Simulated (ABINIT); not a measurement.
# Ta (Im-3m): phonons and their coupling to the electrons, part 3 of 5

Wanted: the coupling constant λ of Ta (Im-3m) at ambient pressure.

ABINIT 10.8.3; DFT PBEsol, scalar-relativistic, plane waves, PseudoDojo norm-conserving pseudopotentials.

So far. Step 3 (Relaxing the cell and atoms): The volume changes by -2.0 % in this run and stands -2.0 % from the first cell. Step 4 (Ground state): The cell stands at -0.57 GPa: the relaxation ran with a smoothed and higher cutoff, and the difference is a stress of the finite basis. The relaxed cell has a = 3.281 Å (conventional setting).

## (7) Dispersion

anaddb transforms the dynamical matrices to force constants and back along the path; points of the mesh come back as solved, but for the sum rule and, in polar crystals, the LO-TO term at Γ; the rest is interpolation.

Input file anaddb.abi:

```
ddb_filepath "all_DDB"
output_file "anaddb.abo"
outdata_prefix "anaddb"
ifcflag 1
ngqpt 4 4 4
nqshft 1
q1shft 0.0 0.0 0.0
asr 1
chneut 0
dipdip 0
dipquad 0
quadquad 0
enunit 0
eivec 0
nph1l 62
qph1l 
    0.0 0.0 0.0 1.0
    0.05 -0.05 0.05 1.0
    0.1 -0.1 0.1 1.0
    0.15 -0.15 0.15 1.0
    0.2 -0.2 0.2 1.0
    0.25 -0.25 0.25 1.0
    0.3 -0.3 0.3 1.0
    0.35 -0.35 0.35 1.0
    0.4 -0.4 0.4 1.0
    0.45 -0.45 0.45 1.0
    0.5 -0.5 0.5 1.0
    0.45 -0.45 0.5 1.0
    0.4 -0.4 0.5 1.0
    0.35 -0.35 0.5 1.0
    0.3 -0.3 0.5 1.0
    0.25 -0.25 0.5 1.0
    0.2 -0.2 0.5 1.0
    0.15 -0.15 0.5 1.0
    0.1 -0.1 0.5 1.0
    0.05 -0.05 0.5 1.0
    0.0 0.0 0.5 1.0
    0.0 0.0 0.45 1.0
    0.0 0.0 0.4 1.0
    0.0 0.0 0.35 1.0
    0.0 0.0 0.3 1.0
    0.0 0.0 0.25 1.0
    0.0 0.0 0.2 1.0
    0.0 0.0 0.15 1.0
    0.0 0.0 0.1 1.0
    0.0 0.0 0.05 1.0
    0.0 0.0 0.0 1.0
    0.025 0.025 0.025 1.0
    0.05 0.05 0.05 1.0
    0.075 0.075 0.075 1.0
    0.1 0.1 0.1 1.0
    0.125 0.125 0.125 1.0
    0.15 0.15 0.15 1.0
    0.175 0.175 0.175 1.0
    0.2 0.2 0.2 1.0
    0.225 0.225 0.225 1.0
    0.25 0.25 0.25 1.0
    0.275 0.175 0.275 1.0
    0.3 0.1 0.3 1.0
    0.325 0.025 0.325 1.0
    0.35 -0.05 0.35 1.0
    0.375 -0.125 0.375 1.0
    0.4 -0.2 0.4 1.0
    0.425 -0.275 0.425 1.0
    0.45 -0.35 0.45 1.0
    0.475 -0.425 0.475 1.0
    0.5 -0.5 0.5 1.0
    0.25 0.25 0.25 1.0
    0.225 0.225 0.275 1.0
    0.2 0.2 0.3 1.0
    0.175 0.175 0.325 1.0
    0.15 0.15 0.35 1.0
    0.125 0.125 0.375 1.0
    0.1 0.1 0.4 1.0
    0.075 0.075 0.425 1.0
    0.05 0.05 0.45 1.0
    0.025 0.025 0.475 1.0
    0.0 0.0 0.5 1.0
```

Input file mrgddb.in:

```
all_DDB
merged
8
dfpt_gammao_DDB
dfpt_qo_DS1_DDB
dfpt_qo_DS2_DDB
dfpt_qo_DS3_DDB
dfpt_qo_DS4_DDB
dfpt_qo_DS5_DDB
dfpt_qo_DS6_DDB
dfpt_qo_DS7_DDB
```

Command:

```sh
$ mrgddb < mrgddb.in > mrgddb.log
$ OMP_NUM_THREADS=1 anaddb anaddb.abi > anaddb.log
```

Numbers of over 12 decimals in the logs are rounded to 6 here.

anaddb.abo, the main output file:

```text
[banners, grids, parts of the stress and lines that vanish by symmetry left out]
-outvars_anaddb: echo values of input variables ----------------------

 Flags :
[...]
Phonon wavevector (reduced coordinates) :  0.00000  0.00000  0.00000
 Phonon energies in Hartree :
[...]
Phonon frequencies in cm-1    :
-  0.000000E+00  0.000000E+00  0.000000E+00
[...]
Phonon wavevector (reduced coordinates) :  0.05000 -0.05000  0.05000
 Phonon energies in Hartree :
[...]
Phonon frequencies in cm-1    :
-  1.149880E+01  1.149880E+01  4.313870E+01
[...]
Phonon wavevector (reduced coordinates) :  0.10000 -0.10000  0.10000
 Phonon energies in Hartree :
[...]
Phonon frequencies in cm-1    :
-  2.744488E+01  2.744488E+01  8.397830E+01
[...]
Phonon wavevector (reduced coordinates) :  0.15000 -0.15000  0.15000
 Phonon energies in Hartree :
[...]
Phonon frequencies in cm-1    :
-  4.956894E+01  4.956894E+01  1.180029E+02
  Phonon wavevector (reduced coordinates) :  0.20000 -0.20000  0.20000
 Phonon energies in Hartree :
[...]
Phonon frequencies in cm-1    :
-  7.665002E+01  7.665002E+01  1.395745E+02
  Phonon wavevector (reduced coordinates) :  0.25000 -0.25000  0.25000
 Phonon energies in Hartree :
[...]
Phonon frequencies in cm-1    :
-  1.053097E+02  1.053097E+02  1.460234E+02
  Phonon wavevector (reduced coordinates) :  0.30000 -0.30000  0.30000
 Phonon energies in Hartree :
[...]
Phonon frequencies in cm-1    :
-  1.312780E+02  1.312780E+02  1.420503E+02
  Phonon wavevector (reduced coordinates) :  0.35000 -0.35000  0.35000
 Phonon energies in Hartree :
[...]
Phonon frequencies in cm-1    :
-  1.400186E+02  1.510358E+02  1.510358E+02
  Phonon wavevector (reduced coordinates) :  0.40000 -0.40000  0.40000
 Phonon energies in Hartree :
[...]
Phonon frequencies in cm-1    :
-  1.492611E+02  1.632212E+02  1.632212E+02
  Phonon wavevector (reduced coordinates) :  0.45000 -0.45000  0.45000
 Phonon energies in Hartree :
[...]
Phonon frequencies in cm-1    :
-  1.637258E+02  1.689424E+02  1.689424E+02
  Phonon wavevector (reduced coordinates) :  0.50000 -0.50000  0.50000
 Phonon energies in Hartree :
[...]
Phonon frequencies in cm-1    :
-  1.704656E+02  1.704656E+02  1.704656E+02
  Phonon wavevector (reduced coordinates) :  0.45000 -0.45000  0.50000
 Phonon energies in Hartree :
[...]
Phonon frequencies in cm-1    :
-  1.675653E+02  1.690875E+02  1.697671E+02
  Phonon wavevector (reduced coordinates) :  0.40000 -0.40000  0.50000
 Phonon energies in Hartree :
[...]
Phonon frequencies in cm-1    :
-  1.592455E+02  1.652273E+02  1.677522E+02
  Phonon wavevector (reduced coordinates) :  0.35000 -0.35000  0.50000
 Phonon energies in Hartree :
[...]
Phonon frequencies in cm-1    :
-  1.466491E+02  1.596803E+02  1.646485E+02
[...]
Phonon wavevector (reduced coordinates) :  0.17500  0.17500  0.32500
 Phonon energies in Hartree :
[...]
Phonon frequencies in cm-1    :
-  1.054215E+02  1.242226E+02  1.432429E+02
  Phonon wavevector (reduced coordinates) :  0.15000  0.15000  0.35000
 Phonon energies in Hartree :
[...]
Phonon frequencies in cm-1    :
-  9.996211E+01  1.243229E+02  1.460144E+02
  Phonon wavevector (reduced coordinates) :  0.12500  0.12500  0.37500
 Phonon energies in Hartree :
[...]
Phonon frequencies in cm-1    :
-  9.615900E+01  1.261685E+02  1.474520E+02
  Phonon wavevector (reduced coordinates) :  0.10000  0.10000  0.40000
 Phonon energies in Hartree :
[...]
Phonon frequencies in cm-1    :
-  9.406110E+01  1.297608E+02  1.478141E+02
  Phonon wavevector (reduced coordinates) :  0.07500  0.07500  0.42500
 Phonon energies in Hartree :
[...]
Phonon frequencies in cm-1    :
-  9.334786E+01  1.343853E+02  1.474666E+02
  Phonon wavevector (reduced coordinates) :  0.05000  0.05000  0.45000
 Phonon energies in Hartree :
[...]
Phonon frequencies in cm-1    :
-  9.346141E+01  1.389013E+02  1.468201E+02
  Phonon wavevector (reduced coordinates) :  0.02500  0.02500  0.47500
 Phonon energies in Hartree :
[...]
Phonon frequencies in cm-1    :
-  9.381620E+01  1.421598E+02  1.462523E+02
  Phonon wavevector (reduced coordinates) :  0.00000  0.00000  0.50000
 Phonon energies in Hartree :
[...]
Phonon frequencies in cm-1    :
-  9.398583E+01  1.433436E+02  1.460308E+02
-
```

It took 0.53 s on 1 thread of Arm Neoverse V1, shared host.

Read from the output:

| Property | Result |
| --- | --- |
| lowest frequency on the path | 0 cm⁻¹ |

Anaddb. The phonon branches at the labelled points (cm⁻¹):

| point | branch 1 | branch 2 | branch 3 |
| --- | --- | --- | --- |
| Γ | 0 | 0 | 0 |
| halfway | 105 | 105 | 146 |
| H | 170 | 170 | 170 |
| halfway | 117 | 148 | 157 |
| N | 94 | 143 | 146 |
| halfway | 63 | 76 | 115 |
| Γ | 0 | 0 | 0 |
| halfway | 65 | 65 | 141 |
| P | 127 | 127 | 127 |
| halfway | 109 | 143 | 143 |
| H | 170 | 170 | 170 |
| jump to P | 127 | 127 | 127 |
| halfway | 96 | 126 | 148 |
| N | 94 | 143 | 146 |

The phonon branches as a text plot (rows in cm⁻¹):

```
    167 |          *****                                ***
    160 |         *   ****                             *
    153 |        **     * *                 ***         *
    146 |     ***      * ******                      **     *****
    139 |    *   *            ***          *   *   **  *       *
    131 |       *       *      *                 **        *  *
    124 |                                 *     *     *    ***
    117 |   *            *      **             *           *
    110 |                                        *   *
    103 |     **          *                   *   * *       **
     96 |                  ****   *      *         *          ***
     89 |                      *             *
     82 |  *                    *  *
     75 |    *                   *          *
     67 |                               *  *
     60 |                        *
     53 |                         * *     *
     46 | * *
     39 |                          *     *
     32 |                          *   **
     25 |  *                        **
     18 |                           *  *
     11 | *                          *
      4 |*                            *
         Γ           H       N        Γ         P        H|P    N
```

All branches are real along the path.

## (8) Sums over the zone

Sums over the zone need many more wavevectors than were solved, so the interpolation is sampled on a dense mesh.

Input file anaddb.abi:

```
ddb_filepath "all_DDB"
output_file "anaddb.abo"
outdata_prefix "anaddb"
ifcflag 1
ngqpt 4 4 4
nqshft 1
q1shft 0.0 0.0 0.0
asr 1
chneut 0
dipdip 0
dipquad 0
quadquad 0
prtdos 2
ng2qpt 19 19 19
dosdeltae 4.5563e-06
ntemper 11
temperinc 100.0
tempermin 0.0
```

Command:

```sh
$ OMP_NUM_THREADS=1 anaddb anaddb.abi > anaddb.log
```

anaddb.abo, the main output file:

```text
[banners, grids, parts of the stress and lines that vanish by symmetry left out]
-outvars_anaddb: echo values of input variables ----------------------

 Flags :
     ifcflag         1
 Miscellaneous information :
         asr         1
      chneut         0
 Interatomic Force Constants Inputs :
      dipdip         0
     dipquad         0
    quadquad         0
      ifcana         0
      ifcout         0
 Description of grid 1 :
        brav         1
       ngqpt         4         4         4
      nqshft         1
      q1shft
                     0.00000000E+00  0.00000000E+00  0.00000000E+00
 Phonon DOS information :
   dosdeltae  4.55630000E-06
    dossmear  4.55633525E-06
 Description of grid 2 (Fourier interp. or BZ sampling):
      ng2qpt        19        19        19
      ngrids         4
      q2shft         0.00000000E+00  0.00000000E+00  0.00000000E+00

================================================================================

 read the DDB information and perform some checks

  ==== Info on the Cryst% object ====
 Real(R)+Recip(G) space primitive vectors, cartesian coordinates (Bohr,Bohr^-1):
 R(1)= -3.1000425  3.1000425  3.1000425  G(1)=  0.0000000  0.1612881  0.1612881
 R(2)=  3.1000425 -3.1000425  3.1000425  G(2)=  0.1612881  0.0000000  0.1612881
 R(3)=  3.1000425  3.1000425 -3.1000425  G(3)=  0.1612881  0.1612881  0.0000000
 Unit cell volume ucvol=  1.1916890E+02 bohr^3
 Angles (23,13,12)=  1.09471221E+02  1.09471221E+02  1.09471221E+02 degrees
 Time-reversal symmetry is present
 Reduced atomic positions [iatom, xred, symbol]:
    1)    0.0000000  0.0000000  0.0000000  Ta

 DDB file with 8 blocks has been read.

================================================================================

 Calculation of the interatomic forces

       Homogeneous q point set in the B.Z.
 Grid q points  :       64
  1)   0.00000000E+00  0.00000000E+00  0.00000000E+00
  2)   2.50000000E-01  0.00000000E+00  0.00000000E+00
  3)   5.00000000E-01  0.00000000E+00  0.00000000E+00
  4)  -2.50000000E-01  0.00000000E+00  0.00000000E+00
  5)   0.00000000E+00  2.50000000E-01  0.00000000E+00
  6)   2.50000000E-01  2.50000000E-01  0.00000000E+00
  7)   5.00000000E-01  2.50000000E-01  0.00000000E+00
  8)  -2.50000000E-01  2.50000000E-01  0.00000000E+00
  9)   0.00000000E+00  5.00000000E-01  0.00000000E+00
 10)   2.50000000E-01  5.00000000E-01  0.00000000E+00
 11)   5.00000000E-01  5.00000000E-01  0.00000000E+00
 12)  -2.50000000E-01  5.00000000E-01  0.00000000E+00
 13)   0.00000000E+00 -2.50000000E-01  0.00000000E+00
 14)   2.50000000E-01 -2.50000000E-01  0.00000000E+00
[...]
58)   2.50000000E-01  5.00000000E-01 -2.50000000E-01
 59)   5.00000000E-01  5.00000000E-01 -2.50000000E-01
 60)  -2.50000000E-01  5.00000000E-01 -2.50000000E-01
 61)   0.00000000E+00 -2.50000000E-01 -2.50000000E-01
 62)   2.50000000E-01 -2.50000000E-01 -2.50000000E-01
 63)   5.00000000E-01 -2.50000000E-01 -2.50000000E-01
 64)  -2.50000000E-01 -2.50000000E-01 -2.50000000E-01

 The interatomic forces have been obtained

================================================================================

 Calculation of phonon density of states

 Average speed of sound partial sums:     0.1033366539E-02 (at units)
-                                   =           2.2607 [km/s]

 Debye frequency from partial sums:     0.8184969861E-03 (Ha)
-                                 =     0.5385451459E+01 (THz)
-Debye temperature from partial sums:     0.2584609061E+03 (K)

 Average speed of sound:     0.7750968745E-03 (at units)
-                      =           1.6957 [km/s]

 Debye frequency from DOS:     0.6139297452E-03 (Ha)
-                        =     0.4039463673E+01 (THz)
-Debye temperature from DOS:     0.1938636805E+03 (K)

-
```

Run time: 0.63 s. Hardware: 1 thread.

Read from the output:

```
share of modes beyond 3i cm⁻¹ on the dense interpolated mesh : 0
zero-point energy per atom                                   : 21.63 meV
heat capacity at 300 K                                       : 24.26 J/(mol atoms K)
vibrational entropy at 300 K                                 : 41.11 J/(mol atoms K)
```

The phonon density of states has structure finer than the step of the table below, so its rows give means over 5 cm⁻¹, whole bins alone (the curve runs from -30 to 200 cm⁻¹). Peaks (cm⁻¹: height): 93.0: 0.0549, 146.0: 0.123.

Tetrahedra. Table of phonon density of states by wavenumber; means over each step:

| wavenumber (cm⁻¹) | phonon density of states (1/cm⁻¹/cell) |
| --- | --- |
| 0 | 2.5e-6 |
| 5 | 6.8e-5 |
| 10 | 2.9e-4 |
| 15 | 7.1e-4 |
| 20 | 0.00126 |
| 25 | 0.00184 |
| 30 | 0.00242 |
| 35 | 0.00313 |
| 40 | 0.00395 |
| 45 | 0.00478 |
| 50 | 0.00576 |
| 55 | 0.00690 |
| 60 | 0.00808 |
| 65 | 0.00950 |
| 70 | 0.0112 |
| 75 | 0.0133 |
| 80 | 0.0161 |
| 85 | 0.0206 |
| 90 | 0.0315 |
| 95 | 0.0423 |
| 100 | 0.0306 |
| 105 | 0.0226 |
| 110 | 0.0207 |
| 115 | 0.0206 |
| 120 | 0.0224 |
| 125 | 0.0264 |
| 130 | 0.0260 |
| 135 | 0.0261 |
| 140 | 0.0345 |
| 145 | 0.0776 |
| 150 | 0.0709 |
| 155 | 0.0217 |
| 160 | 0.00923 |
| 165 | 0.00594 |
| 170 | 0.00138 |
| 175 | 0 |

Harmonic thermodynamic functions per atom, summed over the density of states scaled to three modes an atom; melting is ignored. Thermodynamic functions:

| T (K) | F_vib (meV/atom) | S (J/mol-atom/K) | C_V (J/mol-atom/K) |
| --- | --- | --- | --- |
| 0 | 21.63 | 0 | 0 |
| 50 | 20.81 | 5.352 | 10.96 |
| 100 | 15.16 | 16.23 | 19.67 |
| 200 | -10.21 | 31.41 | 23.45 |
| 300 | -48.1 | 41.11 | 24.26 |
| 400 | -94.52 | 48.13 | 24.56 |
| 500 | -147.3 | 53.63 | 24.7 |
| 600 | -205.3 | 58.14 | 24.77 |
| 700 | -267.6 | 61.96 | 24.82 |
| 800 | -333.6 | 65.28 | 24.85 |
| 900 | -402.8 | 68.2 | 24.87 |
| 1000 | -474.9 | 70.82 | 24.88 |

At 300 K the heat capacity has reached 97 % of the Dulong-Petit value.

## (9) Levels on a dense mesh

The coupling is a sum over pairs of states at the Fermi level and needs a much denser mesh than the density does.

Input file nscf.abi:

```
# bands on a dense mesh
iscf -2
getden_filepath "gso_DEN"
tolwfr 1.0d-16
nbdbuf 2
prtwf 1

# basis, mesh and filling
ecut 25.0
ngkpt 24 24 24
nshiftk 1
shiftk 0.0 0.0 0.0
istwfk *1
occopt 7
tsmear 0.01
nband 12
nstep 100
diemac 1000000.0
prtebands 0
prtgsr 0

# cell and atoms
acell 3*1.0 Angstrom
rprim 
    -1.64047182 1.64047182 1.64047182
    1.64047182 -1.64047182 1.64047182
    1.64047182 1.64047182 -1.64047182
ntypat 1
znucl 73
natom 1
typat 1
xred 
    0.0 0.0 0.0
pp_dirpath "./pseudo"
pseudos "Ta.upf"
```

Command:

```sh
$ OMP_NUM_THREADS=1 mpirun -n 8 abinit nscf.abi > nscf.log
```

nscf.abo, the main output file:

```text
[banners, grids, parts of the stress and lines that vanish by symmetry left out]
- input  file    -> nscf.abi
- output file    -> nscf.abo
- root for input  files -> nscfi
[...]
Symmetries : space group Im -3 m (#229); Bravais cI (body-center cubic)
[...]
mpw =         727          nfft =       19683          nkpt =         413
[...]
== DATASET  1 ==================================================================
[...]
cutoff_energies: {ecut:  25.0, pawecutdg:  -1.0, }
[...]
-outvars: echo values of variables after computation
            acell      1.8897261259E+00  1.8897261259E+00  1.8897261259E+00 Bohr
================================================================================
```

Run time: 16 s. Hardware: 8 MPI ranks; 2.2 min of CPU time.

[end of part 3 of 5]

[Host names and launcher messages were left out of these logs when they were recorded.]

[Logs are printed without paths, hosts, clocks, repeated set-up lines and the standing remarks that a program may print on its own settings, such as how far it seeks lower states.]

[Hosts, paths, dates, database ids (printed as entryN), source tags and the programs' standing remarks are cut or masked in the printed files.]
